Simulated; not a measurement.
# La2O3 (P-3m1): V_La, q = 0

One charge state (0) of a vacancy in La2O3 (P-3m1), run in a cell of 90 host atoms with 1 La taken out.

Calculated with an electronic-structure code; plane-wave PAW DFT, PBEsol; relaxation and single points of a defect supercell.

## Step 1: Set-up

The cell holds 89 atoms: 35 La and 54 O. Cell: a = 11.719 Å, b = 11.719 Å, c = 12.082 Å, α = 90.0°, β = 90.0°, γ = 120.0°. It derives from La2O3 (space group P-3m1). Nearest the centre at fractional (0.556, 0.444, 0.377): O73 at 2.35 Å, O34 at 2.35 Å, O43 at 2.35 Å, O42 at 2.42 Å, O79 at 2.70 Å, O89 at 2.70 Å, O49 at 2.70 Å, O47 at 3.62 Å.

Structure file:

```xyz
89
Lattice="11.7186 0.0000 0.0000 -5.8593 10.1486 0.0000 0.0000 0.0000 12.0821" Properties=species:S:1:pos:R:3 pbc="T T T"
La    1.9531    1.1276    4.5587
La    0.0000    2.2552    1.4823
O     1.9531    1.1276    2.1385
O     0.0000    2.2552    3.9025
O     0.0000    0.0000    0.0000
La    1.9531    1.1276   10.5997
La    0.0000    2.2552    7.5234
O     1.9531    1.1276    8.1795
O     0.0000    2.2552    9.9435
O     0.0000    0.0000    6.0410
La    0.0000    4.5105    4.5587
La   -1.9531    5.6381    1.4823
O     0.0000    4.5105    2.1385
O    -1.9531    5.6381    3.9025
O    -1.9531    3.3829    0.0000
La    0.0000    4.5105   10.5997
La   -1.9531    5.6381    7.5234
O     0.0000    4.5105    8.1795
O    -1.9531    5.6381    9.9435
O    -1.9531    3.3829    6.0410
La   -1.9531    7.8934    4.5587
La   -3.9062    9.0210    1.4823
O    -1.9531    7.8934    2.1385
O    -3.9062    9.0210    3.9025
O    -3.9062    6.7657    0.0000
La   -1.9531    7.8934   10.5997
La   -3.9062    9.0210    7.5234
O    -1.9531    7.8934    8.1795
O    -3.9062    9.0210    9.9435
O    -3.9062    6.7657    6.0410
La    5.8593    1.1276    4.5587
La    3.9062    2.2552    1.4823
O     5.8593    1.1276    2.1385
O     3.9062    2.2552    3.9025
O     3.9062    0.0000    0.0000
La    5.8593    1.1276   10.5997
La    3.9062    2.2552    7.5234
O     5.8593    1.1276    8.1795
O     3.9062    2.2552    9.9435
O     3.9062    0.0000    6.0410
La    1.9531    5.6381    1.4823
O     3.9062    4.5105    2.1385
O     1.9531    5.6381    3.9025
O     1.9531    3.3829    0.0000
La    3.9062    4.5105   10.5997
La    1.9531    5.6381    7.5234
O     3.9062    4.5105    8.1795
O     1.9531    5.6381    9.9435
O     1.9531    3.3829    6.0410
La    1.9531    7.8934    4.5587
La    0.0000    9.0210    1.4823
O     1.9531    7.8934    2.1385
O     0.0000    9.0210    3.9025
O     0.0000    6.7657    0.0000
La    1.9531    7.8934   10.5997
La    0.0000    9.0210    7.5234
O     1.9531    7.8934    8.1795
O     0.0000    9.0210    9.9435
O     0.0000    6.7657    6.0410
La    9.7655    1.1276    4.5587
La    7.8124    2.2552    1.4823
O     9.7655    1.1276    2.1385
O     7.8124    2.2552    3.9025
O     7.8124    0.0000    0.0000
La    9.7655    1.1276   10.5997
La    7.8124    2.2552    7.5234
O     9.7655    1.1276    8.1795
O     7.8124    2.2552    9.9435
O     7.8124    0.0000    6.0410
La    7.8124    4.5105    4.5587
La    5.8593    5.6381    1.4823
O     7.8124    4.5105    2.1385
O     5.8593    5.6381    3.9025
O     5.8593    3.3829    0.0000
La    7.8124    4.5105   10.5997
La    5.8593    5.6381    7.5234
O     7.8124    4.5105    8.1795
O     5.8593    5.6381    9.9435
O     5.8593    3.3829    6.0410
La    5.8593    7.8934    4.5587
La    3.9062    9.0210    1.4823
O     5.8593    7.8934    2.1385
O     3.9062    9.0210    3.9025
O     3.9062    6.7657    0.0000
La    5.8593    7.8934   10.5997
La    3.9062    9.0210    7.5234
O     5.8593    7.8934    8.1795
O     3.9062    9.0210    9.9435
O     3.9062    6.7657    6.0410
```

The host's dielectric constants go in as inputs: (4.91, 4.91, 4.84) for the electrons alone, (26.30, 26.30, 27.07) with the ions, computed on the host (DFPT, PBEsol).

The cell's shortest repeat is 11.7 Å.

The total moment is held at 3 μB.

## Step 2: Relaxation, PBEsol

Each atom starts 0.05 Å or so off its site in a random direction: a symmetric start keeps its symmetry, and would miss off-centre moves and Jahn–Teller distortions. Forces are taken at one point at (¼, ¼, ¼). The moment is locked at 3 μB to get this spin state; other moments, where tried, are runs of their own.

Contents of q0_M3.relax/input.yaml:

```yaml
crystal:
  lattice:
    - [3.90620401, -3.0e-08, 0.0]
    - [-1.95310198, 3.38287192, 0.0]
    - [0.0, 0.0, 6.04102513]
  atoms:
    - { symbol: La, position: [0.66666667, 0.33333333, 0.75461999] }
    - { symbol: La, position: [0.33333333, 0.66666667, 0.24538001] }
    - { symbol: O, position: [0.66666667, 0.33333333, 0.35399673] }
    - { symbol: O, position: [0.33333333, 0.66666667, 0.64600327] }
    - { symbol: O, position: [0.0, 0.0, 0.0] }
  supercell: [3, 3, 2]
  defects: [{ vacancy: 40 }]
basis:
  ecutwfc: 420
  xc_grid: 2
hamiltonian:
  xc: pbesol
  pseudopotentials: { kind: paw, paw: { folder: soft_1 }, xc_functional: pbe }
kpoints:
  mp_grid: { grid: [1, 1, 1], shift: [0.25, 0.25, 0.25] }
magnetization:
  spin_polarized: true
  initial_magnetization: 3
  spin_locking: { lock_magnetization: hard }
scf:
  occupations: { method: fixed }
  max_iter: 80
output:
  forces: true
  charged_corrections: { epsilon: [4.91, 4.91, 4.84], static_epsilon: [26.3, 26.3, 27.07] }
relax:
  f_tol: 0.02
  max_steps: 80
  random_displacement: { amplitude: 0.05, seed: 3944 }
checkpoint:
  write: "../q0_M3.relax.run"
  compress: false
  write_wavefunctions: true
  write_every: 100000
```

Run with:

```bash
$ dft run input.yaml --threads 32 --pin off --max-ram 56524MiB --backend cuda --events-out ev --progress --plain --runs-dir out --max-vram 78GiB
```

Numbers of over 12 decimals in the logs are rounded to 6 here.

Log:

```text
Engine: dft, aarch64-unknown-linux-gnu
[...]
Pseudopotential: La, paw, valence charge 11, recommended cutoff 420 eV (normal), soft_1/La.paw
Pseudopotential: O, paw, valence charge 6, recommended cutoff 420 eV (normal), soft_1/O.paw
Functional definition: PBEsol
[...]
Crystal: 89 atoms, lattice volume = 1436.890 Å³
Basis set: ecut = 420 eV, 28079 PW (Γ), exchange–correlation on 160×160×162 points (8 copies of the dense FFT grid, shifted against one another)
Bands: 445, of which v1, the nominal top of the filled ones, is band 355 counted from 1 (354 counted from 0)
[...]
k-points: 1
[...]
Functional: x = pbesol(κ = 0.804, μ = 0.123457), c = pbesol(β = 0.046)
[...]
SCF iter  24: F=-246095.557059 eV  HF=-246095.557059 eV  |F-HF|=1.40e-7  |Δ(HF+E_count)|=   1.15e-6  Δρ=5.73e-6 (↑2.17e-6 ↓5.73e-6)  dr2=1.14e-6  dr2_m=7.66e-8  M=3.000 μB ∫|m|=3.361 μB  ethr=8.18e-10 [...]
SCF 1 converged in 24 iterations: F = -246095.557059 eV  dr2 = 1.14e-6
[...]
relax step   1: F+E_penalty+E_count = -246095.55705934 eV  Δ(F+E_penalty+E_count) = +0.000e0 eV  max|allowed force component| = 1.690e0 eV/Å  Δτ_max = 0.0000 Å  (24 SCF iters, dr2 threshold 1.00e-5 eV [...]
[...]
spin=Collinear: Resta preconditioning applied to the charge; magnetization (m = ρ↑ − ρ↓) channel mixes plain (no charge-response kernel on spin).
[...]
relax step   2: F+E_penalty+E_count = -246097.31543123 eV  Δ(F+E_penalty+E_count) = -1.758e0 eV  max|allowed force component| = 6.343e-1 eV/Å  Δτ_max = 0.1956 Å  (17 SCF iters, dr2 threshold 1.00e-4 e [...]
[...]
SCF 9 converged in 20 iterations: F = -246098.119165 eV  dr2 = 2.76e-9
[...]
SCF 10 converged in 14 iterations: F = -246098.121045 eV  dr2 = 1.17e-8
[...]
SCF 12 converged in 11 iterations: F = -246098.121506 eV  dr2 = 5.21e-9
[...]
SCF converged after 11 iterations
[...]
```

Wall time 21 s (1 × NVIDIA GB200 with 32 threads of Arm Neoverse V2, shared host); peak memory 2.3 GiB; 69 s of CPU time.

Step by step:

```tsv
step	energy less that of the first step (eV)	largest force component (eV/Å)
1	0.0000	1.6900
2	-1.7584	0.6343
3	-2.2712	0.3395
4	-2.4019	0.1896
5	-2.4786	0.1890
6	-2.5360	0.1388
7	-2.5490	0.1191
8	-2.5014	0.5373
9	-2.5621	0.0458
10	-2.5640	0.0270
11	-2.5642	0.0209
12	-2.5644	0.0040
```

Relaxation step 8 was tried and not accepted.

The atoms that moved most (Å, from the sites as typed, ahead of the random displacement, the mean shift of all atoms taken out):

```tsv
atom	dx	dy	dz	length
O42	-0.003	0.001	-0.941	0.941
O49	-0.238	-0.133	0.159	0.315
O89	0.004	0.270	0.160	0.314
O79	0.229	-0.136	0.155	0.308
O74	0.217	-0.120	-0.084	0.261
O84	0.005	0.237	-0.088	0.253
O44	-0.209	-0.115	-0.080	0.252
O73	0.094	0.059	-0.063	0.128
```

The largest force component ends at 0.0040 eV/Å, within the tolerance of 0.02 eV/Å. The energy fell by 2.56 eV, counted from the randomly displaced start.

The atoms nearest to the centre after the run:

```tsv
atom	distance (Å)
O43	2.466
O34	2.470
O73	2.478
O79	3.009
O49	3.010
O89	3.016
O42	3.360
O47	3.584
```

## Step 3: Single point on the relaxed structure

Defect states can disperse in a cell of this size, so the energy is taken again at a 2×2×2 shifted mesh, on the relaxed structure. This run also reports how far each state near the gap is spread, and the spin density at the nuclei.

The sampling is now a 2×2×2 shifted mesh.

Contents of q0_M3.point/input.yaml:

```yaml
crystal:
  checkpoint: "../q0_M3.relax.run"
  host: checkpoint
basis:
  ecutwfc: 420
  xc_grid: 2
hamiltonian:
  xc: pbesol
  pseudopotentials: { kind: paw, paw: { folder: soft_1 }, xc_functional: pbe }
kpoints:
  mp_grid: { grid: [2, 2, 2], shift: [0.5, 0.5, 0.5] }
magnetization:
  spin_polarized: true
  initial_magnetization: 3
  spin_locking: { lock_magnetization: hard }
scf:
  occupations: { method: fermi_dirac, width: 0.01 }
  max_iter: 80
output:
  forces: true
  eigenvalues: true
  charged_corrections:
    epsilon: [4.91, 4.91, 4.84]
    static_epsilon: [26.3, 26.3, 27.07]
    defect_position: [0.555556, 0.444444, 0.37731]
  eigenstates: { localisation: true }
  populations: true
  efg: {}
  band_densities: [{ bands: [v1, v1] }, { bands: [c1, c1] }]
  write_density: true
  write_potential: true
  volumetric_format: npy
checkpoint:
  read: "../q0_M3.relax.run"
  write: "../q0_M3.point.run"
  compress: false
  write_wavefunctions: false
  write_every: 100000
```

Log:

```text
crystal.checkpoint: the structure is that of <dir>, a `relax` run, at its step 12: its result, under pbesol at a charge of 0 e; 89 atoms read, 0 with a starting moment; crystal.structure_sha256 for th [...]
[...]
La: output.efg is read without spin–orbit coupling, which moves field gradients at and beside such atoms by some per cent and up to a factor of two; PAW files take it under magnetization.noncollinear  [...]
[...]
Crystal: 89 atoms, lattice volume = 1436.890 Å³
Basis set: ecut = 420 eV, 28079 PW (Γ), exchange–correlation on 160×160×162 points (8 copies of the dense FFT grid, shifted against one another)
Bands: 445, of which v1, the nominal top of the filled ones, is band 355 counted from 1 (354 counted from 0)
[...]
SCF iter   2: F=—  HF=-246098.133225 eV  |F-HF|=—  |Δ(HF+E_count)|=   9.50e-4  Δρ=1.16e-3 (↑2.65e-4 ↓1.16e-3)  dr2=2.99e-2  dr2_m=4.11e-3  M=3.000 μB ∫|m|=3.351 μB  β_m=0.28  ethr=3.71e-6  ⟨swp⟩=6.5   [...]
[...]
SCF 1 converged in 17 iterations: F = -246098.133874 eV  dr2 = 2.11e-9
[...]
SCF converged after 17 iterations
[...]
--- Löwdin populations: 89 sites ---
[...]
spilling = 0.002115 (of n_electrons = 709.000000)
--- Band densities, each state counted as filled ---
[...]
```

Elapsed: 14 s, on 1 × NVIDIA GB200 with 32 threads; peak memory 4.2 GiB; 2.9 min of CPU time.

Under PBEsol at a 2×2×2 shifted mesh the largest force component on this structure is 0.05 eV/Å.

States next to the filling edge at the first k-point, on the run's own zero (eigenstates.tsv). The participation number counts the atoms that a state is spread over, of 89; bands count from 0.

```tsv
spin	band	energy (eV)	occupation	participation	largest share on	share
down	347	9.294	1.00	37.3	O79	0.08
down	348	9.315	1.00	39.9	O69	0.07
down	349	9.333	1.00	46.3	O40	0.05
down	350	9.340	1.00	42.7	O10	0.06
down	351	9.362	0.99	43.6	O43	0.04
down	352	9.381	0.95	47.5	O79	0.05
down	353	9.459	0.01	15.9	O79	0.18
down	354	9.467	0.00	21.6	O89	0.14
down	355	9.488	0.00	24.2	O49	0.12
down	356	13.360	0.00	72.6	La2	0.03
down	357	13.407	0.00	65.5	La41	0.04
up	350	9.253	1.00	44.4	O40	0.05
up	351	9.266	1.00	41.9	O30	0.05
up	352	9.279	1.00	38.7	O10	0.06
up	353	9.297	1.00	39.8	O59	0.07
up	354	9.317	1.00	49.1	O43	0.05
up	355	9.351	1.00	49.7	O73	0.05
up	356	13.355	0.00	72.9	La2	0.03
up	357	13.403	0.00	66.6	La41	0.04
up	358	13.431	0.00	69.9	La51	0.03
up	359	13.493	0.00	54.4	La26	0.04
up	360	13.519	0.00	68.6	La32	0.03
```

The largest moments in the atoms' spheres: O89 0.23, O49 0.22, O79 0.22, O67 0.15, O42 0.15, O44 0.15 μB.

Contact couplings A = (2/3) μ0 ge μB gN μN ρs / (2S h), for each element's most abundant magnetic isotope:

```tsv
atom	isotope	distance from the centre (Å)	contact spin density (e/Å³)	A (MHz)
La65	139La	9.05	-0.165	-5.2
La45	139La	5.94	-0.154	-4.8
La66	139La	5.40	-0.145	-4.6
La7	139La	5.39	-0.127	-4.0
La86	139La	5.39	-0.125	-3.9
La76	139La	3.70	-0.124	-3.9
La37	139La	3.69	-0.122	-3.8
La46	139La	3.69	-0.119	-3.7
La75	139La	7.19	-0.0986	-3.1
La11	139La	3.88	-0.0978	-3.1
```

From the caveats of place-levels on the PBEsol run of this state at a 2×2×2 shifted mesh, each cut to its opening words:

- charge 0 (3 μB): its displacements don't fall off away from the defect: farther atoms stand 0.033 Å off the host's places

## Step 4: Results

```yaml
charge: 0
total_moment: 3.00 μB, locked in the input
energy_gained_in_the_first_finished_relaxation_of_this_state_as_set_up: 2.56 eV, from the randomly displaced start
largest_displacement_from_the_ideal_sites: 0.94 Å
atoms_nearest_to_the_centre: O 2.47, O 2.47, O 2.48, O 3.01, O 3.01, O 3.02 Å
states_at_the_filling_edge: filled in part
largest_moment_in_an_atom_s_sphere: 0.23 μB on O89; 2 others come within a tenth of that
```

In words: At charge 0 the cell relaxes by 2.56 eV from its start (a figure that depends in part on that start) in its first finished relaxation; after the last one (PBEsol) atoms stand up to 0.94 Å from the ideal sites. place-levels (PBEsol) holds charge 0 at 3 μB (lowest) and 1 μB (0.03 eV over the lowest), and puts (+1/0) at -0.06 eV (with band filling) and (0/−1) at 0.09 eV above the valence top, with a gap of 3.77 eV. The energy fell by 2.564 eV from the randomly displaced start; against the sites as typed, O42 ends farthest off, by 0.94 Å, once the mean shift is taken out. Under PBEsol at a 2×2×2 shifted mesh, some levels at the filling edge are filled in part, under a smearing of 0.01 eV. Limits: PBEsol makes the gap too small and tends to spread out bound carriers; spin–orbit coupling, which can matter with heavy atoms, is left out.

[Logs are printed without paths, hosts, clocks, repeated set-up lines and the standing remarks that a program may print on its own settings, such as how far it seeks lower states.]

[Hosts, paths, dates, database ids (printed as entryN), source tags and the programs' standing remarks are cut or masked in the printed files.]

[A defect's name tells the site on which it was built; relaxed atoms can leave that site.]

[For some hosts the program warned that the k-mesh of the response run may be too coarse for force constants and the static dielectric constant; such warnings are not shown here.]
